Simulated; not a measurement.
# Bi2Se3 (Paraguanajuatite, R-3m): phonons and vibrational spectra

How does Bi2Se3 (Paraguanajuatite, R-3m) vibrate, and is this structure a minimum?

Main program and level: unnamed code; DFT PBEsol, scalar-relativistic, plane waves, PAW; PAW set soft_1.

Experimental background.

For Bi2Se3, rhombohedral (crushed self-flux grown single crystal, 300 K), “Crystal Growth and Magneto-transport of Bi2Se3 Single crystals” (2017, arxiv:1701.06280) gives, by powder XRD, Rietveld refinement: lattice constant a (a, hexagonal setting) 4.14 ± 0.02 Å [low-precision value, printed uncertainty 0.02 Å]; lattice constant c (c, hexagonal setting) 28.701 ± 0.0007 Å.

“Pressure-induced phase transition in Bi2Se3 at 3 GPa: electronic topological transition or not?” (2016, arxiv:1602.05854) quotes from earlier work for Bi2Se3, rhombohedral alpha (bulk crystal): band gap (bulk band gap, quoted from earlier experiment) about 0.35 eV [literature value quoted in passing; method, temperature and doping not given].

“Antioxidative 2D Bismuth Selenide via Halide Passivation for Enhanced Device Stability” (2023, pmc:10383381) quotes from earlier work for Bi2Se3, rhombohedral (bulk, quoted from earlier work): Raman mode (1Eg (lower Eg mode)) about 37 cm⁻¹ [literature value quoted for bulk]; Raman mode (1A1g (lower A1g mode)) about 72 cm⁻¹ [literature value quoted for bulk]; Raman mode (2Eg (upper Eg mode)) about 132 cm⁻¹ [literature value quoted for bulk]; Raman mode (2A1g (upper A1g mode)) about 174 cm⁻¹ [literature value quoted for bulk].

“Surface vibrational modes of the topological insulator Bi2Se3 observed by Raman spectroscopy” (2016, arxiv:1611.05926) quotes from earlier work for Bi2Se3, rhombohedral tetradymite (literature value): infrared mode (Eu(1) bulk phonon) 61 cm⁻¹ [literature value quoted from Ref. 37; measurement temperature not given here]; infrared mode (Eu(2) bulk phonon) 133 cm⁻¹ [literature value quoted from Ref. 37; measurement temperature not given here].

## Step 1: Set-up

The structure is trigonal, space group R-3m (No. 166). The conventional cell has a = 4.143 Å, b = 4.143 Å, c = 28.636 Å, α = 90.00°, β = 90.00°, γ = 120.00°. Nearest to Bi lie 6 Se at 2.85 to 3.07 Å. Nearest to Se lie 6 Bi at 3.07 Å. Nearest to Se lie 3 Bi at 2.85 Å. Farther neighbours and most contacts between anions are not listed.

## Step 2: Relaxation

Harmonic phonons are second derivatives at a point where the forces vanish, and they are wanted at zero stress, so atoms and cell are relaxed first.

input.yaml reads:

```yaml
crystal:
  lattice:
    - [2.0715, 1.1959810826, 9.5453333333]
    - [-2.0715, 1.1959810826, 9.5453333333]
    - [0.0, -2.3919621653, 9.5453333333]
  atoms:
    - { symbol: Bi, position: [0.4008, 0.4008, 0.4008] }
    - { symbol: Bi, position: [0.5992, 0.5992, 0.5992] }
    - { symbol: Se, position: [0.0, 0.0, 0.0] }
    - { symbol: Se, position: [0.2117, 0.2117, 0.2117] }
    - { symbol: Se, position: [0.7883, 0.7883, 0.7883] }
kpoints:
  mp_grid: { grid: [9, 9, 9] }
hamiltonian:
  xc: pbesol
  pseudopotentials: { kind: paw, paw: { folder: soft_1 }, xc_functional: pbe }
scf:
  occupations: { method: gaussian, width: 0.01 }
output:
  forces: true
  stress: true
  eigenvalues: true
relax:
  adjacent_minimum: "off"
  f_tol: 0.005
  max_steps: 80
  cell: { stress_tol: 0.05 }
```

Launch:

```console
$ dft run input.yaml --threads 4 --pin off --max-ram 15360MiB --backend cpu --events-out ev --progress --plain --runs-dir out
```

Numbers of over 12 decimals in the logs are rounded to 6 here.

Output:

```text
basis.fft_grid_basis auto: the FFT boxes are laid along the combinations [[1, 0, -1], [0, 1, -1], [0, 0, 1]] of the cell's own vectors, 4.143, 4.143 and 9.840 Å long. The dense box has 30×30×72 points. Along the cell's own vectors, as sized, it would have 72×72×72, 5.76 times as many. Of the 12 symmetry operations that the crystal satisfies within crystal.symmetry.tolerance (time reversal apart; of a slab, those that [...]
Engine: dft, x86_64-unknown-linux-gnu
Pseudopotentials: kind: paw
Pseudopotential: Bi, paw, valence charge 15, recommended cutoff 420 eV (normal), soft_1/Bi.paw
Pseudopotential: Se, paw, valence charge 16, recommended cutoff 420 eV (normal), soft_1/Se.paw
Functional definition: PBEsol
  exchange = pbesol_x
  correlation = pbesol_c
Crystal: 5 atoms, lattice volume = 141.890 Å³
Basis set: ecut = 420 eV, 2743 PW (Γ), FFT grids on a1−a3, a2−a3, a3, exchange–correlation on 60×60×144 points (8 copies of the dense FFT grid, shifted against one another)
Bands: 47, of which v1, the nominal top of the filled ones, is band 39 counted from 1 (38 counted from 0)
Symmetry: 12 space group operations
Space group: R-3m (ITA 166), of the structure as read, at distance tolerance 5.2e-5 Å
k-points: 85 of 729
Non-local potential: Bi, projectors of the file, l = 0: 2, l = 1: 2, l = 2: 2, l = 3: 1
Non-local potential: Se, projectors of the file, l = 0: 2, l = 1: 2, l = 2: 3, l = 3: 1
PAW form: soft (Blöchl's): semilocal exchange-correlation on the pseudo side does not see the compensation charge
PAW frozen core: Bi, regenerated for the run's functional, and the local potential with it (the file was generated under x = pbe(κ = 0.804, μ = 0.219515), c = pbe(β = 0.066725))
PAW frozen core: Se, regenerated for the run's functional, and the local potential with it (the file was generated under x = pbe(κ = 0.804, μ = 0.219515), c = pbe(β = 0.066725))
PAW one-centre angular grid: Bi, 590 points (default); XC on 64 Gauss nodes
PAW one-centre angular grid: Se, 590 points (default); XC on 64 Gauss nodes
Initial density: superposition of atomic densities (chi_scale 0.1, normalization cell, long waves kept (reshape's long-wave potential 0.38 eV rms))
Initial wavefunctions: pseudopotential atomic-orbital guess
Functional: x = pbesol(κ = 0.804, μ = 0.123457), c = pbesol(β = 0.046)
SCF iter   1: F=—  HF=-40764.161908 eV  |F-HF|=—  |Δ(HF+E_count)|=         —  Δρ=2.90e-2  dr2=5.34e0  ethr=3.10e-3  ⟨swp⟩=7.3  Hψ=15941  notcnv=0
[...]
SCF 4 converged in 4 iterations: F = -40763.476632 eV  dr2 = 1.45e-11
relax step   4: F+E_penalty+E_count = -40763.47663187 eV  Δ(F+E_penalty+E_count) = +7.474e-5 eV  max|allowed force component| = 3.184e-3 eV/Å  Δτ_max = 0.0000 Å  P = -0.018 GPa  Ω = 140.864 Å³  stress off target by 3.58e-2 GPa  SCF on the basis re-selected at this cell (its energy is not comparable with the rows above)  (4 SCF iters)
basis re-selected at this cell: Δ(F+E_penalty+E_count) = +7.474e-5 eV, ΔP = +0.000 GPa vs the last step (what re-selecting the basis moved, of the pressure what is left beyond the Pulay correction that the steps carried, after the strain that the cell walked since its last selection, with what the two solves' SCF thresholds leave and, on support functions, any second-order correction that the steps lacked; it is no m [...]
SCF converged after 4 iterations
Free energy (F): -40763.476632 eV
Harris-Foulkes:  -40763.476632 eV  (|F-HF|=0.00e0)
Internal energy: -40763.476632 eV  (E = F + TS)
E sigma→0 (E₀):  -40763.476632 eV
Fermi energy:    8.924660 eV
--- Per-component energies (eV) ---
  E_band       = -1358.802558
  E_kinetic    = 835.730332
  E_local      = -10613.428152  (includes V_loc(G=0)·N_el)
  E_nonlocal   = -235.394393
  E_hartree    = 5171.359889
  E_xc         = -556.048312
  E_vxc        = -534.317381  (∫ρ·V_xc dr)
  E_paw        = -27274.261798  (= ΣΔE_a)
  E_vpaw       = -1154.112114  (= ΣTr[D̂ρ^β])
  E_aug_tail   = -0.000788  (compensation charges beyond the density's cutoff)
  E_ewald      = -8094.638353
  E_core_change = 3.204944  (= ΣΔE_core)
  E_smearing   = -0.000000  (= −TS)
  E_closure    = -0.000000  (closes the sum)
  Σ components = -40763.476632   (vs F -40763.476632, Δ=0.00e0)
--- Forces (eV/Å), atoms counted from 1 ---
  atom   1  Bi     0.00000000     0.00000000    -0.00318412
  atom   2  Bi    -0.00000000    -0.00000000     0.00318412
  atom   3  Se     0.00000000     0.00000000    -0.00000000
  atom   4  Se     0.00000000     0.00000000    -0.00045416
  atom   5  Se    -0.00000000    -0.00000000     0.00045416
  max |Σ_I F_I| component: 2.17e-18 eV/Å
--- Stress (GPa, compression-positive) ---
       -0.008777       0.000000      -0.000000
        0.000000      -0.008777       0.000000
       -0.000000       0.000000      -0.035766
  P = ⅓ Tr σ = -0.0178 GPa (-0.178 kbar)
--- Band table (eV; the first three rows and the last of 85) ---
  k-point 0: bands = [... 35 lower, 7.0112, 7.6323, 7.6323, 8.8630, 8.9864, 10.1967, 10.1967, 10.9468, ... 4 higher]
  k-point 1: bands = [... 35 lower, 7.4315, 7.4665, 7.7862, 8.1974, 9.8356, 10.5577, 10.5954, 11.0252, ... 4 higher]
  k-point 2: bands = [... 35 lower, 7.1622, 7.5669, 7.7086, 8.3024, 10.0883, 10.6648, 10.9994, 11.4231, ... 4 higher]
  k-point 84: bands = [... 35 lower, 6.8709, 7.6955, 8.0888, 8.5203, 9.6486, 10.1588, 10.5012, 11.2748, ... 4 higher]
--- Relaxed structure (3 steps of the walk, 2 accepted, 1 SCFs on fresh bases) ---
  F+E_penalty+E_count = -40763.47663187 eV   max|allowed force component| = 3.184e-3 eV/Å   (the final SCF, on the basis selected at the relaxed cell)
  cell:  # Å, volume = 140.8640 Å³
    - [2.065358, 1.192435, 9.532766]
    - [-2.065358, 1.192435, 9.532766]
    - [0, -2.384870, 9.532766]
  atoms:
    - { symbol: Bi, position: [0.400305, 0.400305, 0.400305] }
    - { symbol: Bi, position: [0.599695, 0.599695, 0.599695] }
    - { symbol: Se, position: [0, 0, 0] }
    - { symbol: Se, position: [0.211559, 0.211559, 0.211559] }
    - { symbol: Se, position: [0.788441, 0.788441, 0.788441] }
```

Elapsed: 15 s, on 4 threads of Intel Xeon 6975P-C (Granite Rapids), shared host; peak memory 0.81 GiB.

Relaxation path:

| step | energy less that of the first step (eV) | largest force component (eV/Å) | pressure (GPa) | volume (Å³) |
| --- | --- | --- | --- | --- |
| 1 | 0.0000 | 0.1502 | -0.32 | 141.89 |
| 2 | 0.0022 | 0.2268 | 0.24 | 140.22 |
| 3 | -0.0036 | 0.0032 | -0.02 | 140.86 |
| 4* | -0.0035 | 0.0032 | -0.02 | 140.86 |

Relaxation steps marked * repeat the geometry before them on a plane-wave basis chosen anew for their cell, so energy and pressure can jump there. Relaxation step 2 was tried and not accepted.

Forces are held to the 12 operations that the run works with; a distortion that breaks them can't arise in this run.

| conventional cell, symmetrised | before | after | change |
| --- | --- | --- | --- |
| a (Å) | 4.143 | 4.131 | -0.3 % |
| b (Å) | 4.143 | 4.131 | -0.3 % |
| c (Å) | 28.636 | 28.598 | -0.1 % |
| volume (Å³/atom) | 28.38 | 28.17 | -0.7 % |

The atoms that moved most (Å, as changes of fractional coordinates times the final cell):

| atom | dx | dy | dz | length |
| --- | --- | --- | --- | --- |
| Bi2 | 0.000 | 0.000 | 0.014 | 0.014 |
| Bi1 | 0.000 | 0.000 | -0.014 | 0.014 |

Numbers from this step:

* pressure: -0.01777 GPa
* gap on the k-mesh: 0.1234 eV
* volume per atom: 28.17 Å³
* direct gap on mesh: 0.1234 eV

In this step the volume went from 28.38 to 28.17 Å³/atom.

## Step 3: Tight relaxation

Phonons need a cell at rest on their own settings, so the relaxation is repeated with tight tolerances on forces and stress on the k mesh and occupations of the first response run.

input.yaml, the sections that differ from step 2:

```yaml
crystal:
  lattice:
    - [2.0653576335, 1.1924347857, 9.5327661044]
    - [-2.0653576335, 1.1924347857, 9.5327661044]
    - [0.0, -2.3848695714, 9.5327661044]
  atoms:
    - { symbol: Bi, position: [0.4003049215, 0.4003049215, 0.4003049215] }
    - { symbol: Bi, position: [0.5996950785, 0.5996950785, 0.5996950785] }
    - { symbol: Se, position: [0.0, 0.0, 0.0] }
    - { symbol: Se, position: [0.2115588396, 0.2115588396, 0.2115588396] }
    - { symbol: Se, position: [0.7884411604, 0.7884411604, 0.7884411604] }
relax:
  adjacent_minimum: "off"
  f_tol: 0.001
  max_steps: 60
  cell: { stress_tol: 0.01 }
# kpoints, hamiltonian, scf, output: as in step 2
```

Output:

```text
[...]
Crystal: 5 atoms, lattice volume = 140.864 Å³
Basis set: ecut = 420 eV, 2731 PW (Γ), FFT grids on a1−a3, a2−a3, a3, exchange–correlation on 60×60×144 points (8 copies of the dense FFT grid, shifted against one another)
Bands: 47, of which v1, the nominal top of the filled ones, is band 39 counted from 1 (38 counted from 0)
Symmetry: 12 space group operations
[...]
cell:  # Å, volume = 140.7581 Å³
    - [2.065612, 1.192582, 9.523250]
    - [-2.065612, 1.192582, 9.523250]
    - [0, -2.385163, 9.523250]
  atoms:
    - { symbol: Bi, position: [0.400328, 0.400328, 0.400328] }
    - { symbol: Bi, position: [0.599672, 0.599672, 0.599672] }
    - { symbol: Se, position: [0, 0, 0] }
    - { symbol: Se, position: [0.211490, 0.211490, 0.211490] }
    - { symbol: Se, position: [0.788510, 0.788510, 0.788510] }
[key lines of the parts left out:]
SCF converged after 5 iterations
Free energy (F): -40763.476645 eV
Fermi energy:    8.935337 eV
P = ⅓ Tr σ = -0.0002 GPa (-0.002 kbar)
```

The job ended after 21 s (4 threads; peak memory 0.81 GiB).

The steps of the relaxation:

| step | energy less that of the first step (eV) | largest force component (eV/Å) | pressure (GPa) | volume (Å³) |
| --- | --- | --- | --- | --- |
| 1 | 0.0000 | 0.0032 | -0.02 | 140.86 |
| 2 | 0.0000 | 0.0044 | 0.01 | 140.79 |
| 3 | 0.0000 | 0.0004 | 0.01 | 140.74 |
| 4 | 0.0000 | 0.0026 | -0.04 | 140.86 |
| 5 | 0.0000 | 0.0001 | 0.00 | 140.76 |
| 6* | 0.0000 | 0.0001 | 0.00 | 140.76 |

Relaxation steps marked * repeat the geometry before them on a plane-wave basis chosen anew for their cell, so energy and pressure can jump there. Relaxation step 4 was tried and not accepted.

The run keeps the 12 symmetry operations that it works with, so distortions that break them were not tested.

| conventional cell, symmetrised | before | after | change |
| --- | --- | --- | --- |
| a (Å) | 4.131 | 4.131 | +0.0 % |
| b (Å) | 4.131 | 4.131 | +0.0 % |
| c (Å) | 28.598 | 28.570 | -0.1 % |
| volume (Å³/atom) | 28.17 | 28.15 | -0.1 % |

The relaxed structure:

```cif
data_structure
_symmetry_space_group_name_H-M 'P 1'
_symmetry_Int_Tables_number 1
_cell_length_a 9.8174
_cell_length_b 9.8174
_cell_length_c 9.8174
_cell_angle_alpha 24.292
_cell_angle_beta 24.292
_cell_angle_gamma 24.292
_cell_volume 140.76
loop_
_atom_site_label
_atom_site_type_symbol
_atom_site_fract_x
_atom_site_fract_y
_atom_site_fract_z
_atom_site_occupancy
Bi1 Bi 0.40033 0.40033 0.40033 1
Bi2 Bi 0.59967 0.59967 0.59967 1
Se3 Se 0.00000 0.00000 0.00000 1
Se4 Se 0.21149 0.21149 0.21149 1
Se5 Se 0.78851 0.78851 0.78851 1
```

Numbers from this step:

| Quantity | Value |
| --- | --- |
| pressure | -2.35e-4 GPa |
| gap on the k-mesh | 0.1180 eV |
| volume per atom | 28.15 Å³ |
| direct gap on mesh | 0.1180 eV |

The largest force component left is 0.082 meV/Å and the pressure is 0.000 GPa, within the tolerances set. The cell now holds 28.15 Å³/atom.

[end of part 1 of 2]

[Logs are printed without paths, hosts, clocks, repeated set-up lines and the standing remarks that a program may print on its own settings, such as how far it seeks lower states.]

[Hosts, paths, dates, database ids (printed as entryN), source tags and the programs' standing remarks are cut or masked in the printed files.]
